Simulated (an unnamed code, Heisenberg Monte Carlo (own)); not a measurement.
## KFeF3: the spin model worked by hand

Task: from a short table of exchange couplings for KFeF3, derive the molecular field and what follows from it.

Method: PBE with U = 4.5 eV on Fe d; plane-wave spin-polarised DFT, collinear, PAW, exchange couplings from one run's states; PAW set soft_1, in the unnamed code.

**1. The starting structure**

It takes space group Pm-3m (No. 221, cubic). The conventional cell has a = 4.120 Å, b = 4.120 Å, c = 4.120 Å, α = 90.00°, β = 90.00°, γ = 90.00°. Nearest to K lie 12 F at 2.91 Å. Nearest to Fe lie 6 F at 2.06 Å. F has 2 Fe at 2.06 Å and 4 K at 2.91 Å nearest. Farther neighbours and most contacts between anions are not listed.

Structure file:

```cif
data_structure
_symmetry_space_group_name_H-M 'Pm-3m'
_symmetry_Int_Tables_number 221
_cell_length_a 4.1198
_cell_length_b 4.1198
_cell_length_c 4.1198
_cell_angle_alpha 90.000
_cell_angle_beta 90.000
_cell_angle_gamma 90.000
_cell_volume 69.92
loop_
_atom_site_label
_atom_site_type_symbol
_atom_site_symmetry_multiplicity
_atom_site_Wyckoff_symbol
_atom_site_fract_x
_atom_site_fract_y
_atom_site_fract_z
_atom_site_occupancy
K1 K 1 b 0.50000 0.50000 0.50000 1
Fe1 Fe 1 a 0.00000 0.00000 0.00000 1
F1 F 3 d 0.50000 0.00000 0.00000 1
```

**2. The couplings**

input.yaml reads:

```yaml
crystal:
  lattice:
    - [8.2396, 0.0, 0.0]
    - [4.1198, 4.1198, 0.0]
    - [4.1198, 0.0, 4.1198]
  atoms:
    - { symbol: K, position: [0.75, 0.5, 0.5] }
    - { symbol: K, position: [0.25, 0.5, 0.5] }
    - { symbol: Fe, position: [0.0, 0.0, 0.0], spin: 3.4 }
    - { symbol: Fe, position: [0.5, 0.0, 0.0], spin: -3.4 }
    - { symbol: F, position: [0.25, 0.0, 0.0] }
    - { symbol: F, position: [0.75, 0.0, 0.0] }
    - { symbol: F, position: [0.75, 0.5, 0.0] }
    - { symbol: F, position: [0.25, 0.5, 0.0] }
    - { symbol: F, position: [0.75, 0.0, 0.5] }
    - { symbol: F, position: [0.25, 0.0, 0.5] }
magnetization:
  spin_polarized: true
kpoints:
  mp_grid: { grid: [3, 6, 6] }
  band_path:
    path:
      - [0.0, 0.0, 0.0]
      - [0.0, 0.5, 0.0]
      - [0.25, 0.625, 0.25]
      - [0.75, 0.75, 0.375]
      - [0.0, 0.0, 0.0]
      - [0.5, 0.5, 0.5]
      - [0.5, 0.75, 0.25]
    npoints: 11
hamiltonian:
  xc: pbe
  hubbard:
    sites: [{ species: Fe, l: d, u_eff: 4.5, starting_ns: occupation_matrices }]
    projectors: ortho-atomic
  pseudopotentials: { kind: paw, paw: { folder: soft_1 } }
scf:
  occupations: { method: fermi_dirac, width: 0.05 }
  lower_state_search: "off"
output:
  write_bands: true
  eigenstates:
    nscf_kmesh: { grid: [4, 8, 8] }
    top_band: c92
    exchange_couplings: { magnetic: [{ species: Fe }] }
checkpoint:
  read: ground.run
```

Launch:

```console
dft run input.yaml --threads 4 --pin off --max-ram 8192MiB --backend cpu --events-out ev --progress --plain --runs-dir out
```

Numbers of over 12 decimals in the logs are rounded to 6 here.

Log:

```text
[...]
k-point 1 ↑: bands = [... 42 lower, 3.7850, 4.1777, 4.5378, 5.8183, 9.9538, 10.0699, 10.2032, 10.9099, ... 10 higher]
  k-point 2 ↑: bands = [... 42 lower, 3.9636, 3.9899, 4.4940, 5.8124, 10.0553, 10.2244, 10.4913, 11.3462, ... 10 higher]
  k-point 39 ↓: bands = [... 42 lower, 4.0321, 4.1513, 4.4901, 5.8133, 10.0267, 10.2247, 10.6631, 11.4248, ... 10 higher]
Occupation matrices written to <dir>
[key lines of the parts left out:]
SCF converged after 11 iterations
Magnetization: 0.0000 μB (46.0000 up, 46.0000 down)
Free energy (F): -16891.700766 eV
Fermi energy:    7.774468 eV
```

It took 4.2 min on 4 threads of AMD EPYC 9R45 (Zen 5), shared host; peak memory 2.8 GiB.

This run about the antiferromagnetic state, at constrained moments, gave the couplings below. The convention is E = −Σ J_ij e_i·e_j over ordered pairs of unit vectors, so every pair counts twice and J > 0 favours parallel moments. The Fe atoms that carry the moments see the same couplings, so one of them stands for all; s is +1 for neighbours whose moment is parallel in this state and −1 for opposed ones.

| distance (Å) | neighbours z | s | J (meV) |
| --- | --- | --- | --- |
| 4.12 | 4 | -1 | -3.62 |
| 4.12 | 2 | -1 | -3.53 |

Shells beyond 4.12 Å are left out: from this cut on the running sum stays, over the next shells, within 2.5 % of the sum out to 10.1 Å, so closeness to the program's value is partly built in; the exercise shows the formula.

**3. Mean-field temperature**

Replace the neighbours of one spin by their thermal mean, ⟨e_j⟩ = s_j m ẑ. Since each pair enters the energy twice, the spin feels E = −h e_z with h = 2 J₀ m and J₀ = Σ z s J. A classical unit vector in this field has m = L(h/k_BT), and the Langevin function starts as L(x) ≈ x/3. A solution with m ≠ 0 first appears where 2 J₀/(3 k_BT) = 1.

| distance (Å) | z × s × J | term (meV) | running J₀ (meV) | 2 J₀/3k_B (K) |
| --- | --- | --- | --- | --- |
| 4.12 | 4 × (-1) × (-3.62) | 14.5 | 14.5 | 112 |
| 4.12 | 2 × (-1) × (-3.53) | 7.06 | 21.5 | 167 |

With k_B = 0.08617 meV/K: T = 2 × 21.54 / (3 × 0.08617) = 167 K. The program, summing all shells, gives 165 K.

**4. Energies of other orders**

The energy of a collinear order is −Σ z s J a spin, with the signs s of that order. Summed by program over every pair out to 10.1 Å, against the free energies of self-consistent runs at a smearing of 0.05 eV (meV a magnetic atom, above «antiferro q=(1/2,1/2,1/2) +−»; q in fractions of the reciprocal vectors of the smallest cell):

| typed order | from the couplings | self-consistent | largest moment (μB) |
| --- | --- | --- | --- |
| antiferro q=(0,1/2,1/2) +− | 13.9 | 13.4 | 3.45 |
| antiferro q=(0,0,1/2) +− | 28.0 | 28.1 | 3.45 |
| ferro + | 43.1 | 43.2 | 3.46 |

**5. Outcome**

| Quantity | Value |
| --- | --- |
| J₀ from the table | 21.5 meV |
| mean-field temperature by hand | 167 K |
| mean-field temperature of the program | 165 K |

In words: The table gives J₀ = 21.5 meV and a mean-field temperature of 167 K, 1.2 % from the program's value. Summed by distance, the neighbours at 4.12 Å support the order most, with 21.5 meV. The couplings miss the energies of the other orders by up to 4 %; leaving out the last 1 Å of pairs moves the sums by under 0.01 meV. Fluctuations lower the estimate: 108 K by Tyablikov, 114 K by Monte Carlo (own code), smoothed heat-capacity peak and 125 K by its susceptibility peak, against 165 K in mean field.

What this leaves open: This exercise is set only for crystals whose listed pairs give the program's mean-field value within 4 %, so that agreement is no test of the method. Temperatures are for classical spins of fixed length. The cell is a database entry; whether it is the phase that this substance takes at low temperature was not checked, so the results belong to this structure alone. The program's own search for lower states was off in the run that this rests on.

[Logs and program files are shortened in this print: banners, set-up blocks, solver, clock and traceback lines can be left out without a mark of their own.]

[Logs are printed without paths, hosts, clocks, repeated set-up lines and the standing remarks that a program may print on its own settings, such as how far it seeks lower states.]

[Hosts, paths, dates, database ids (printed as entryN), source tags and the programs' standing remarks are cut or masked in the printed files.]

[Where a cell is said to come from a database of computed structures, the database is the Materials Project.]
